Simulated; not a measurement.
# Gd2CuO4: parallel and opposed starts, part 4 of 4

A self-consistent run ends on one state, which hangs on the start. Several orders of Gd2CuO4 are therefore started and their energies compared.

Plane-wave spin-polarised DFT; first run at PBEsol with U = 6 eV on Cu d and U = 6 eV on Gd f; each input names its own settings.

So far. Step 8 (Order 7, typed as antiferro q=(1/2,1/2,1/2) +−+−+−): The run ends antiferromagnetic, with moments up to 6.84 μB; some typed moments fell under 0.15 μB, 0.570 meV an atom below the first run in free energy. Step 9 (Start 8: ferro +++): The run ends ferromagnetic, with moments up to 6.84 μB; some typed moments fell under 0.15 μB.

In doubt: couplings from runs with rigid moments are approximate, which bears on exchange couplings and what follows from them.

### Step 10. Order 9, typed as ferri ++−

Level of this step: PBEsol with U = 6 eV on Gd f and U = 6 eV on Cu d; plane-wave spin-polarised DFT, collinear, default PAW files, self-consistent single point.

An open shell under U can end in several orbital states, so this order is run again from the occupation matrices of the lowest run so far.

File input.yaml:

```yaml
crystal:
  lattice:
    - [-1.945, 1.945, 5.9]
    - [1.945, -1.945, 5.9]
    - [1.945, 1.945, -5.9]
  atoms:
    - { symbol: Gd, position: [0.35, 0.35, 0.0], spin: 7.0 }
    - { symbol: Gd, position: [0.65, 0.65, 0.0], spin: 7.0 }
    - { symbol: Cu, position: [0.0, 0.0, 0.0], spin: -1.0 }
    - { symbol: O, position: [0.75, 0.25, 0.5] }
    - { symbol: O, position: [0.25, 0.75, 0.5] }
    - { symbol: O, position: [0.5, 0.0, 0.5] }
    - { symbol: O, position: [0.0, 0.5, 0.5] }
magnetization:
  spin_polarized: true
kpoints:
  mp_grid: { grid: [10, 10, 10] }
hamiltonian:
  xc: pbesol
  hubbard:
    occupation_matrices:
      a0_more:
        matrix:
          - [0.998, 0.0, 0.0, 0.0, 0.0, 0.0, 0.0]
          - [0.0, 0.998, 0.0, 0.0, 0.0, 0.0, 0.0]
          - [0.0, 0.0, 0.998, 0.0, 0.0, 0.0, 0.0]
          - [0.0, 0.0, 0.0, 0.998, 0.0, 0.0, 0.0]
          - [0.0, 0.0, 0.0, 0.0, 0.998, 0.0, 0.0]
          - [0.0, 0.0, 0.0, 0.0, 0.0, 0.998, 0.0]
          - [0.0, 0.0, 0.0, 0.0, 0.0, 0.0, 0.998]
      a0_less:
        matrix:
          - [0.0067, 0.0, 0.0, 0.0, 0.0, 0.0, 0.0]
          - [0.0, 0.007, 0.0, 0.0, 0.0, 0.0002, 0.0]
          - [0.0, 0.0, 0.007, 0.0, 0.0, 0.0, -0.0002]
          - [0.0, 0.0, 0.0, 0.023, 0.0, 0.0, 0.0]
          - [0.0, 0.0, 0.0, 0.0, 0.0053, 0.0, 0.0]
          - [0.0, 0.0002, 0.0, 0.0, 0.0, 0.0089, 0.0001]
          - [0.0, 0.0, -0.0002, 0.0, 0.0, 0.0001, 0.0089]
      a1_more:
        matrix:
          - [0.998, 0.0, 0.0, 0.0, 0.0, 0.0, 0.0]
          - [0.0, 0.998, 0.0, 0.0, 0.0, 0.0, 0.0]
          - [0.0, 0.0, 0.998, 0.0, 0.0, 0.0, 0.0]
          - [0.0, 0.0, 0.0, 0.998, 0.0, 0.0, 0.0]
          - [0.0, 0.0, 0.0, 0.0, 0.998, 0.0, 0.0]
          - [0.0, 0.0, 0.0, 0.0, 0.0, 0.998, 0.0]
          - [0.0, 0.0, 0.0, 0.0, 0.0, 0.0, 0.998]
      a1_less:
        matrix:
          - [0.0067, 0.0, 0.0, 0.0, 0.0, 0.0, 0.0]
          - [0.0, 0.007, 0.0, 0.0, 0.0, 0.0002, 0.0]
          - [0.0, 0.0, 0.007, 0.0, 0.0, 0.0, -0.0002]
          - [0.0, 0.0, 0.0, 0.023, 0.0, 0.0, 0.0]
          - [0.0, 0.0, 0.0, 0.0, 0.0053, 0.0, 0.0]
          - [0.0, 0.0002, 0.0, 0.0, 0.0, 0.0089, 0.0001]
          - [0.0, 0.0, -0.0002, 0.0, 0.0, 0.0001, 0.0089]
      a2_more:
        matrix:
          - [0.9786, 0.0, 0.0, 0.0, -0.0001]
          - [0.0, 0.9963, -0.0001, 0.0, 0.0]
          - [0.0, -0.0001, 0.9963, 0.0, 0.0]
          - [0.0, 0.0, 0.0, 0.9659, 0.0]
          - [-0.0001, 0.0, 0.0, 0.0, 0.9971]
      a2_less:
        matrix:
          - [0.9757, 0.0, 0.0, 0.0, 0.0001]
          - [0.0, 0.996, 0.0001, 0.0, 0.0]
          - [0.0, 0.0001, 0.996, 0.0, 0.0]
          - [0.0, 0.0, 0.0, 0.5321, 0.0]
          - [0.0001, 0.0, 0.0, 0.0, 0.9971]
    sites:
      - { site: 0, l: f, u_eff: 6.0, starting_ns: [{ spin: up, occupation_matrix: a0_more }, { spin: down, occupation_matrix: a0_less }] }
      - { site: 1, l: f, u_eff: 6.0, starting_ns: [{ spin: up, occupation_matrix: a1_more }, { spin: down, occupation_matrix: a1_less }] }
      - { site: 2, l: d, u_eff: 6.0, starting_ns: [{ spin: up, occupation_matrix: a2_less }, { spin: down, occupation_matrix: a2_more }] }
    projectors: ortho-atomic
scf:
  occupations: { method: fermi_dirac, width: 0.05 }
  lower_state_search: "off"
checkpoint:
  write: ground.run
  compress: false
  write_wavefunctions: false
  write_every: 100000
```

The run is started by

```bash
$ dft run input.yaml --threads 8 --pin off --max-ram 15360MiB --backend cpu --events-out ev --progress --plain --runs-dir out
```

Numbers of over 12 decimals in the logs are rounded to 6 here.

What it wrote:

```text
[...]
Crystal: 7 atoms, lattice volume = 89.279 Å³
Basis set: ecut = 420 eV, 1767 PW (Γ), FFT grids on a1+a3, a2+a3, a3
Bands: 57, of which v1, the nominal top of the filled ones, is band 40 counted from 1 (39 counted from 0)
Symmetry: 8 space group operations
k-points: 171 of 1000
[...]
Starting moments: Σ|m| = 15 μB on 3 of 7 sites
[...]
k-point 1 ↑: bands = [... 36 lower, 8.3931, 9.1591, 9.2287, 9.5708, 9.9474, 10.4687, 10.4761, 10.9608, ... 13 higher]
  k-point 2 ↑: bands = [... 36 lower, 8.8463, 9.1271, 9.4864, 9.7752, 10.1665, 10.3492, 10.6659, 10.9345, ... 13 higher]
  k-point 170 ↓: bands = [... 36 lower, 17.6814, 17.8194, 17.9034, 17.9034, 17.9437, 17.9573, 17.9573, 18.0129, ... 13 higher]
Occupation matrices written to <dir>
[key lines of the parts left out:]
SCF converged after 46 iterations
Magnetization: 13.9833 μB (46.4916 up, 32.5084 down)
Free energy (F): -27294.867567 eV
Fermi energy:    11.988921 eV
```

Elapsed: 2.6 min, on 8 threads of Arm Neoverse V2, shared host; peak memory 4.8 GiB; 20 min of CPU time.

The run ends ferromagnetic, with moments up to 6.84 μB; some typed moments fell under 0.15 μB.

It ends on the same state as the earlier run of this order.

### Step 11. The states side by side

Lowest of the starts tried; no proof of the ground state; «order kept» is no where a typed moment turned over or fell under 0.15 μB. Ranking, by row:

```
                     typed order        final state  order kept  energy over the lowest (meV an atom)  energy (meV a magnetic atom)  largest moment (μB)  net moment (μB a cell)  atoms
    antiferro q=(0,0,1/2) +-+-+-  antiferromagnetic         yes                                     0                             0                6.843                       0     14
    antiferro q=(0,0,1/2) +--++-  antiferromagnetic         yes                                 0.009                         0.021                6.843                       0     14
antiferro q=(1/2,1/2,1/2) +-+-+-  antiferromagnetic          no                                 8.962                         20.91                6.843                       0     14
                       ferro +++      ferromagnetic          no                                 9.532                         22.24                6.842                   13.98      7
                       ferri ++-      ferromagnetic          no                                 9.533                         22.25                6.842                   13.98      7
```

### Step 12. Summary of results

* lowest state found: antiferromagnetic (typed antiferro q=(0,0,1/2) +−+−+−)
* largest site moment in that state: 6.84 μB
* net moment a cell in that state: 0 μB
* next state: antiferromagnetic, 0.0208 meV a magnetic atom higher

What this shows: Of the runs that finished, the antiferromagnetic state from the start «antiferro q=(0,0,1/2) +−+−+−» lies lowest, with moments up to 6.84 μB, 0.021 meV a magnetic atom below the next, another antiferromagnetic state. The two lowest states lie so close that the mesh, the functional or spin–orbit coupling could swap them. 3 of 5 starts lost or turned typed moments, so their energies belong to the state reached, not the one typed. A coupling run on the lowest state with moments reads a negative rotation (-2.7 meV a cell at q = (0.00, 0.00, 0.00) of its cell, a point of a coarse mesh), so another order, collinear or not, may lie lower; for orders in the ranking the self-consistent energies outweigh this reading. Some runs did not keep the orbital occupations they were started from; how far that moves their energies was not tested.

Caveats: Only free energies at a smearing of 0.05 eV are compared; with states at the Fermi level the differences shift at zero width. Only 4 distinct collinear end states were compared; further patterns, canted and longer-period orders are not in the ranking. The cell is a database entry; whether it is the phase that this substance takes at low temperature was not checked, so the results belong to this structure alone. The program's own search for lower states was off in the run that this rests on. The 4f shell is half filled, so it carries no orbital moment to first order.

[Logs and program files are shortened in this print: banners, set-up blocks, solver, clock and traceback lines can be left out without a mark of their own.]

[Logs are printed without paths, hosts, clocks, repeated set-up lines and the standing remarks that a program may print on its own settings, such as how far it seeks lower states.]

[Hosts, paths, dates, database ids (printed as entryN), source tags and the programs' standing remarks are cut or masked in the printed files.]

[Where a cell is said to come from a database of computed structures, the database is the Materials Project.]
